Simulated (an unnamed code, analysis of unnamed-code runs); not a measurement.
Computed results, one entry a study.

## Does the charge change how O moves in SnO2 (P4_2/mnm)?

The cell holds 71 atoms: 24 Sn and 47 O. Cell: a = 9.537 Å, b = 9.537 Å, c = 9.637 Å, α = 90.0°, β = 90.0°, γ = 90.0°. It derives from SnO2 (space group P4_2/mnm). Nearest the centre at fractional (0.500, 0.500, 0.500): O44 at 1.31 Å, Sn61 at 1.59 Å, Sn67 at 1.60 Å, O64 at 2.61 Å, O12 at 2.62 Å, O18 at 2.62 Å, O70 at 2.62 Å, Sn25 at 3.37 Å.

```yaml
method: plane-wave PAW DFT, PBEsol; nudged elastic band between two relaxed defect structures (and 2 further levels or steps)
program: the unnamed code and analysis of the unnamed code runs 0.2.0
settings_of_one_run: cutoff 420 eV, 1×1×1 k-mesh, hop length ideal 2.61497 Å, images 5, climbing True, optimiser quadratic models, initial path idpp, NEB f tol 0.04 eV/Å
cost: 2 runs, 33 min in all on 4 threads of Arm Neoverse V1, shared host (the runs of this entry)
notes: One k-point samples the zone, so gaps and level spacings can miss the band edges. The program’s warnings: symmetry auto disabled. Limits: one k-point off the zone centre stands for the whole zone; spin–orbit coupling, which can matter with heavy atoms, is left out.
barrier_at_charge_plus_2: 1.21 eV
barrier_at_charge_0: 2.10 eV
```

The barrier is lowest at charge +2 (1.21 eV) and highest at 0 (2.10 eV). No image-charge correction is applied.

[Logs are printed without paths, hosts, clocks, repeated set-up lines and the standing remarks that a program may print on its own settings, such as how far it seeks lower states.]

[Hosts, paths, dates, database ids (printed as entryN), source tags and the programs' standing remarks are cut or masked in the printed files.]
